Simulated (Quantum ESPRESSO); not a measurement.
# Monolayer ZrBrN: surface electronic structure, part 2 of 7

Aim: the bands that angle-resolved photoemission would see on monolayer ZrBrN, and the vacuum level.

Quantum ESPRESSO 7.5; DFT, PBEsol, plane waves, ultrasoft GBRV pseudopotentials, scalar-relativistic.

So far, gap on the k-mesh (eV): step 2 (the crystal that the slab is cut from) 1.54.

### 3. Relaxation

System of this step: ZrBrN. The cell holds 6 atoms: 2 Br, 2 Zr and 2 N. Its edges and angles: a = 3.581 Å, b = 4.116 Å, c = 21.091 Å, α = 90.0°, β = 90.0°, γ = 90.0°. It derives from ZrBrN. How the cell was made: sheets cut from a layered crystal; 1 sheet. Regions: L1, 1 atom (1 Br); L2, 1 atom (1 Zr); L3, 1 atom (1 N); in, 2 atoms (1 N and 1 Zr); rest, 1 atom (1 Br). Vacuum lies along c.

The cut or typed positions aren't at rest, and spectra shift with geometry, so the relaxation comes first. A dispersion term is on.

The input, relax.in:

```
&control
  calculation = 'vc-relax'
  prefix = 'pes'
  outdir = './tmp'
  pseudo_dir = './pp'
  tprnfor = .true.
  nstep = 45
  forc_conv_thr = 0.00117
/
&system
  ibrav = 0
  nat = 6
  ntyp = 3
  ecutwfc = 40.0
  ecutrho = 200.0
  occupations = 'smearing'
  nbnd = 32
  smearing = 'fd'
  degauss = 0.00147
  vdw_corr = 'dft-d3'
  dftd3_version = 4
/
&electrons
  conv_thr = 3.6e-08
  mixing_beta = 0.3
  electron_maxstep = 120
  mixing_mode = 'local-TF'
/
&ions
/
&cell
  cell_dofree = '2Dxy'
/
ATOMIC_SPECIES
Br 79.9040 br_pbesol_v1.4.uspp.F.UPF
Zr 91.2240 zr_pbesol_v1.uspp.F.UPF
N 14.0070 n_pbesol_v1.2.uspp.F.UPF
CELL_PARAMETERS angstrom
 3.581000000 0.000000000 0.000000000
 0.000000000 4.116000000 0.000000000
 0.000000000 0.000000000 21.090700000
ATOMIC_POSITIONS crystal
Br 0.500000000 0.500000000 0.644393026
Zr 0.000000000 0.500000000 0.539192393
N 0.000000000 0.000000000 0.514439303
N 0.500000000 0.500000000 0.485560697
Zr 0.500000000 0.000000000 0.460807607
Br 0.000000000 0.000000000 0.355606974
K_POINTS automatic
6 6 1 0 0 0
```

The run is started by

```console
OMP_NUM_THREADS=1 mpirun -n 4 pw.x -nk 4 -in relax.in > relax.out
```

The log of the run:

```text
[banner, memory and clock lines left out]
Program PWSCF v.7.5 starts

          URL

     Message from routine setup:
     using ibrav=0 with symmetry is DISCOURAGED, use correct ibrav instead

     G-vector sticks info

     bravais-lattice index     =            0
     lattice parameter (alat)  =       6.7671  a.u.
     unit-cell volume          =    2097.8155 (a.u.)^3
     number of atoms/cell      =            6
     number of atomic types    =            3
     number of electrons       =        48.00
     number of Kohn-Sham states=           32
     kinetic-energy cutoff     =      40.0000  Ry
     charge density cutoff     =     200.0000  Ry
     scf convergence threshold =      3.6E-08
     mixing beta               =       0.3000
     number of iterations used =            8  local-TF  mixing
     energy convergence thresh.=      1.0E-04
     force convergence thresh. =      1.2E-03
     press convergence thresh. =      5.0E-01
     Exchange-correlation= SLA  PW   PSX  PSC
                           (   1   4  10   8   0   0   0)
     nstep                     =           45

     celldm(1)=   6.767109  celldm(2)=   0.000000  celldm(3)=   0.000000
     celldm(4)=   0.000000  celldm(5)=   0.000000  celldm(6)=   0.000000

     crystal axes: (cart. coord. in units of alat)
               a(1) = (   1.000000   0.000000   0.000000 )
               a(2) = (   0.000000   1.149400   0.000000 )
               a(3) = (   0.000000   0.000000   5.889612 )

     reciprocal axes: (cart. coord. in units 2 pi/alat)
               b(1) = (  1.000000  0.000000  0.000000 )
               b(2) = (  0.000000  0.870019  0.000000 )
               b(3) = (  0.000000  0.000000  0.169790 )

     PseudoPot. # 1 for Br read from file:
     ./pp/br_pbesol_v1.4.uspp.F.UPF
     Pseudo is Ultrasoft + core correction, Zval =  7.0
     Generated by new atomic code, or converted to UPF format
     Using radial grid of  879 points,  6 beta functions with:
                l(1) =   0
                l(2) =   0
                l(3) =   1
                l(4) =   1
                l(5) =   2
                l(6) =   2
     Q(r) pseudized with  8 coefficients,  rinner =    1.200   1.200   1.200
                                                       1.200   1.200

     PseudoPot. # 2 for Zr read from file:
     ./pp/zr_pbesol_v1.uspp.F.UPF
     Pseudo is Ultrasoft + core correction, Zval = 12.0
     Generated by new atomic code, or converted to UPF format
     Using radial grid of  887 points,  6 beta functions with:
                l(1) =   0
                l(2) =   0
                l(3) =   1
                l(4) =   1
                l(5) =   2
                l(6) =   2
     Q(r) pseudized with  6 coefficients,  rinner =    1.200   1.200   1.200
                                                       1.200   1.200

     PseudoPot. # 3 for N  read from file:
     ./pp/n_pbesol_v1.2.uspp.F.UPF
     Pseudo is Ultrasoft + core correction, Zval =  5.0
     Generated by new atomic code, or converted to UPF format
     Using radial grid of  729 points,  4 beta functions with:
                l(1) =   0
                l(2) =   0
                l(3) =   1
                l(4) =   1
     Q(r) pseudized with  8 coefficients,  rinner =    0.900   0.900   0.900

     atomic species   valence    mass     pseudopotential
     Br                7.00    79.90400     Br( 1.00)
     Zr               12.00    91.22400     Zr( 1.00)
     N                 5.00    14.00700     N ( 1.00)

      8 Sym. Ops., with inversion, found ( 4 have fractional translation)

   Cartesian axes

     site n.     atom                  positions (alat units)
         1        Br     tau(   1) = (   0.5000000   0.5746998   3.7952248  )
         2        Zr     tau(   2) = (   0.0000000   0.5746998   3.1756339  )
         3        N      tau(   3) = (   0.0000000   0.0000000   3.0298478  )
         4        N      tau(   4) = (   0.5000000   0.5746998   2.8597640  )
         5        Zr     tau(   5) = (   0.5000000   0.0000000   2.7139779  )
         6        Br     tau(   6) = (   0.0000000   0.0000000   2.0943870  )

     DFT-D3 Dispersion Correction (3-body terms):
       Reference C6 values for interpolation:

         atom   Coordination number   C6
         N          0.000            50.54
         N          0.994            44.25
         N          2.014            39.35
         N          2.990            31.16
         Br         0.000           334.26
         Br         0.997           338.48
         Zr         0.000          3645.44
         Zr         1.935          1137.36
         Zr         3.911           917.38

       Values used:

         atom   Coordination number  R0_AB[au]  C6      C8
         Br         2.209            3.181    338.47  21401.43
         Zr        11.361            3.836    917.38 152111.45
         N          4.061            2.478     31.16    687.49
         N          4.061            2.478     31.16    687.49
         Zr        11.361            3.836    917.38 152111.45
         Br         2.209            3.181    338.47  21401.43

         Molecular C6 ( Ry / a.u.^6 ) =     11634.30

     number of k points=    16  Fermi-Dirac smearing, width (Ry)=  0.0015
                       cart. coord. in units 2pi/alat
        k(    1) = (   0.0000000   0.0000000   0.0000000), wk =   0.0555556
        k(    2) = (   0.0000000   0.1450032   0.0000000), wk =   0.1111111
        k(    3) = (   0.0000000   0.2900065   0.0000000), wk =   0.1111111
        k(    4) = (   0.0000000  -0.4350097   0.0000000), wk =   0.0555556
        k(    5) = (   0.1666667   0.0000000   0.0000000), wk =   0.1111111
        k(    6) = (   0.1666667   0.1450032   0.0000000), wk =   0.2222222
        k(    7) = (   0.1666667   0.2900065   0.0000000), wk =   0.2222222
        k(    8) = (   0.1666667  -0.4350097   0.0000000), wk =   0.1111111
        k(    9) = (   0.3333333   0.0000000   0.0000000), wk =   0.1111111
        k(   10) = (   0.3333333   0.1450032   0.0000000), wk =   0.2222222
        k(   11) = (   0.3333333   0.2900065   0.0000000), wk =   0.2222222
        k(   12) = (   0.3333333  -0.4350097   0.0000000), wk =   0.1111111
        k(   13) = (  -0.5000000   0.0000000   0.0000000), wk =   0.0555556
        k(   14) = (  -0.5000000   0.1450032   0.0000000), wk =   0.1111111
        k(   15) = (  -0.5000000   0.2900065   0.0000000), wk =   0.1111111
        k(   16) = (  -0.5000000  -0.4350097   0.0000000), wk =   0.0555556

     Dense  grid:   100211 G-vectors     FFT dimensions: (  32,  36, 180)

[...]
0.000000000   0.000000000  21.090700000

ATOMIC_POSITIONS (crystal)
[...]
Zr               0.5000000000        0.0000000000        0.4581350257
Br               0.0000000000        0.0000000000        0.3596228146

     XML data file
     NEW-OLD atomic charge density approx. for the potential
     New effective cutoffs (rho, wfc):  203.60   40.73

[...]
per-process dynamical memory:   131.1 Mb

     Self-consistent Calculation

[...]
Threshold (ethr) on eigenvalues was too large:
     Diagonalizing with lowered threshold

[...]
total energy              =    -320.30739861 Ry
[...]
iteration #  2     ecut=    40.00 Ry     beta= 0.30
     Davidson diagonalization with overlap
     ethr =  3.31E-09,  avg # of iterations =  4.6

[...]
total energy              =    -320.30739856 Ry
     estimated scf accuracy    <       0.00000102 Ry

     iteration #  3     ecut=    40.00 Ry     beta= 0.30
     Davidson diagonalization with overlap
     ethr =  2.13E-09,  avg # of iterations =  2.0

[...]
total energy              =    -320.30739866 Ry
     estimated scf accuracy    <       0.00000010 Ry

     iteration #  4     ecut=    40.00 Ry     beta= 0.30
     Davidson diagonalization with overlap
     ethr =  2.11E-10,  avg # of iterations =  4.8

[...]
total energy              =    -320.30739871 Ry
     estimated scf accuracy    <       0.00000004 Ry

     iteration #  5     ecut=    40.00 Ry     beta= 0.30
     Davidson diagonalization with overlap
     ethr =  8.79E-11,  avg # of iterations =  1.9

     negative rho (up, down):  1.278E-01 0.000E+00

     total energy              =    -320.30739871 Ry
     estimated scf accuracy    <       0.00000002 Ry

     iteration #  6     ecut=    40.00 Ry     beta= 0.30
     Davidson diagonalization with overlap
     ethr =  3.92E-11,  avg # of iterations =  2.6

     negative rho (up, down):  1.278E-01 0.000E+00

     total energy              =    -320.30739872 Ry
     estimated scf accuracy    <          9.6E-09 Ry

     iteration #  7     ecut=    40.00 Ry     beta= 0.30
     Davidson diagonalization with overlap
     ethr =  2.00E-11,  avg # of iterations =  3.3

     negative rho (up, down):  1.278E-01 0.000E+00

     total energy              =    -320.30739872 Ry
     estimated scf accuracy    <          1.9E-09 Ry

     iteration #  8     ecut=    40.00 Ry     beta= 0.30
     Davidson diagonalization with overlap
     ethr =  4.06E-12,  avg # of iterations =  5.0

     negative rho (up, down):  1.278E-01 0.000E+00

     total energy              =    -320.30739872 Ry
     estimated scf accuracy    <          8.4E-10 Ry

     iteration #  9     ecut=    40.00 Ry     beta= 0.30
     Davidson diagonalization with overlap
     ethr =  1.75E-12,  avg # of iterations =  2.0

     negative rho (up, down):  1.278E-01 0.000E+00

     End of self-consistent calculation

[...]
k = 0.0000 0.1464 0.0000 (  8971 PWs)   bands (ev):

[...]
k = 0.0000 0.2927 0.0000 (  8940 PWs)   bands (ev):

[...]
k = 0.0000-0.4391 0.0000 (  8952 PWs)   bands (ev):

[...]
k = 0.1680 0.0000 0.0000 (  8979 PWs)   bands (ev):

[...]
k = 0.1680 0.1464 0.0000 (  8941 PWs)   bands (ev):

[...]
k = 0.1680 0.2927 0.0000 (  8950 PWs)   bands (ev):

[...]
k = 0.1680-0.4391 0.0000 (  8958 PWs)   bands (ev):

[...]
k = 0.3360 0.0000 0.0000 (  8944 PWs)   bands (ev):

[...]
k = 0.3360 0.1464 0.0000 (  8945 PWs)   bands (ev):

[...]
k = 0.3360 0.2927 0.0000 (  8971 PWs)   bands (ev):

[...]
k = 0.3360-0.4391 0.0000 (  8992 PWs)   bands (ev):

[...]
k =-0.5040 0.0000 0.0000 (  8950 PWs)   bands (ev):

[...]
k =-0.5040 0.1464 0.0000 (  8952 PWs)   bands (ev):

[...]
k =-0.5040 0.2927 0.0000 (  8974 PWs)   bands (ev):

   -49.0577 -49.0577 -27.6955 -27.6955 -27.2572 -27.2572 -27.0618 -27.0618
   -14.7996 -14.7996 -13.1807 -13.1807  -5.4765  -5.4765  -4.4325  -4.4325
    -3.7671  -3.7671  -3.4512  -3.4512  -2.6092  -2.6092  -1.8663  -1.8663
     2.0585   2.0585   2.4589   2.4589   3.6240   3.6240   4.5581   4.5581

          k =-0.5040-0.4391 0.0000 (  9020 PWs)   bands (ev):

   -49.0569 -49.0569 -27.7276 -27.7276 -27.2531 -27.2531 -27.0618 -27.0618
   -14.7763 -14.7763 -12.9581 -12.9581  -5.7202  -5.7202  -4.3964  -4.3964
    -3.5084  -3.5084  -3.4142  -3.4142  -2.6750  -2.6750  -2.5691  -2.5691
     2.1547   2.1547   2.3030   2.3030   3.9710   3.9710   4.5451   4.5451

     the Fermi energy is    -0.1203 ev

!    total energy              =    -320.30739871 Ry
     estimated scf accuracy    <          1.6E-10 Ry
     smearing contrib. (-TS)   =       0.00000000 Ry
     internal energy E=F+TS    =    -320.30739871 Ry

     The total energy is F=E-TS. E is the sum of the following terms:
     one-electron contribution =   -1953.01367050 Ry
     hartree contribution      =     980.66607264 Ry
     xc contribution           =     -85.53427520 Ry
     ewald contribution        =     737.66061251 Ry
     DFT-D3 Dispersion         =      -0.08613816 Ry

     convergence has been achieved in   9 iterations

     negative rho (up, down):  1.278E-01 0.000E+00

     Forces acting on atoms (cartesian axes, Ry/au):

     atom    1 type  1   force =     0.00000000    0.00000000   -0.00062767
     atom    2 type  2   force =     0.00000000    0.00000000    0.00036675
     atom    3 type  3   force =     0.00000000    0.00000000    0.00028701
     atom    4 type  3   force =     0.00000000    0.00000000   -0.00028701
     atom    5 type  2   force =     0.00000000    0.00000000   -0.00036675
     atom    6 type  1   force =     0.00000000    0.00000000    0.00062767

     Total force =     0.001105     Total SCF correction =     0.000019

     Computing stress (Cartesian axis) and pressure

     negative rho (up, down):  1.278E-01 0.000E+00
          total   stress  (Ry/bohr**3)                   (kbar)     P=        0.57
   0.00001590   0.00000000   0.00000000            2.34        0.00        0.00
   0.00000000  -0.00000040   0.00000000            0.00       -0.06        0.00
   0.00000000   0.00000000  -0.00000385            0.00        0.00       -0.57

     Energy error            =      2.9E-05 Ry
     Gradient error          =      6.3E-04 Ry/Bohr
     Cell gradient error     =      2.3E+00 kbar

     number of scf cycles    =   8
     number of bfgs steps    =   7

     enthalpy           old  =    -320.3073701859 Ry
     enthalpy           new  =    -320.3073987147 Ry

     CASE: enthalpy          _new < enthalpy          _old

     new trust radius        =       0.0082884582 bohr
     new conv_thr            =       0.0000000004 Ry

     new unit-cell volume =   2062.67920 a.u.^3 (   305.65752 Ang^3 )
     density =      2.01156 g/cm^3

CELL_PARAMETERS (angstrom)
   3.555597438   0.000000000   0.000000000
   0.000000000   4.075974972   0.000000000
   0.000000000   0.000000000  21.090700000

ATOMIC_POSITIONS (crystal)
Br               0.5000000000        0.5000000000        0.6402869255
Zr               0.0000000000        0.5000000000        0.5418461909
N                0.0000000000        0.0000000000        0.5135738877
N                0.5000000000        0.5000000000        0.4864261123
Zr               0.5000000000        0.0000000000        0.4581538091
Br               0.0000000000        0.0000000000        0.3597130745

     XML data file
     NEW-OLD atomic charge density approx. for the potential
     New effective cutoffs (rho, wfc):  203.76   40.77

     negative rho (up, down):  1.278E-01 0.000E+00

     total cpu
```

Elapsed: 6.8 min, on 4 MPI ranks of AMD EPYC 9R14 (Zen 4), shared host.

The steps of the relaxation:

```tsv
step	energy less that of the first step (eV)	largest force (eV/Å)	volume (Å³)
1	0.0000	1.7250	310.86
2	-0.1310	0.7160	310.63
3	-0.1857	0.2926	309.00
4	-0.1952	0.2565	307.93
5	-0.2022	0.1508	306.89
6	-0.2063	0.0319	305.53
7	-0.2067	0.0223	305.46
8	-0.2071	0.0161	305.51
9	-0.2074	0.0105	305.66
10	-0.2077	0.0272	305.93
11	-0.2078	0.0305	306.14
12	-0.2079	0.0244	306.32
13	-0.2076	0.0244	306.32
```

```tsv
cell as run	before	after	change
a (Å)	3.581	3.565	-0.4 %
b (Å)	4.116	4.074	-1.0 %
```

The atoms that moved most (Å, along periodic axes as changes of fractional coordinates times the final cell, across vacuum about the mean position):

```tsv
atom	dx	dy	dz	length
Br1	0.000	0.000	-0.091	0.091
Br6	0.000	0.000	0.091	0.091
Zr5	0.000	0.000	-0.055	0.055
Zr2	0.000	0.000	0.055	0.055
N4	0.000	0.000	0.020	0.020
N3	0.000	0.000	-0.020	0.020
```

The relaxed structure:

```cif
data_structure
_symmetry_space_group_name_H-M 'P 1'
_symmetry_Int_Tables_number 1
_cell_length_a 3.5653
_cell_length_b 4.0737
_cell_length_c 21.0907
_cell_angle_alpha 90.000
_cell_angle_beta 90.000
_cell_angle_gamma 90.000
_cell_volume 306.32
loop_
_atom_site_label
_atom_site_type_symbol
_atom_site_fract_x
_atom_site_fract_y
_atom_site_fract_z
_atom_site_occupancy
Br1 Br 0.50000 0.50000 0.64008 1
Zr2 Zr 0.00000 0.50000 0.54179 1
N3 N 0.00000 0.00000 0.51350 1
N4 N 0.50000 0.50000 0.48650 1
Zr5 Zr 0.50000 0.00000 0.45821 1
Br6 Br 0.00000 0.00000 0.35992 1
```

This step gave:

- free energy: -4358.0047 eV
- Fermi energy: -0.1668 eV
- pressure: -0.007000 GPa
- gap on the k-mesh: 1.793 eV

The relaxation ends with a largest force of 0.024 eV/Å.

(Continued in part 3 of 7.)

[Logs are printed without paths, hosts, clocks, repeated set-up lines and the standing remarks that a program may print on its own settings, such as how far it seeks lower states.]

[Hosts, paths, dates, database ids (printed as entryN), source tags and the programs' standing remarks are cut or masked in the printed files.]

[Maps of the electrostatic potential energy from the unnamed code leave out the sawtooth potential of an applied field or a dipole correction, so their vacuum need not be flat; work functions include it.]
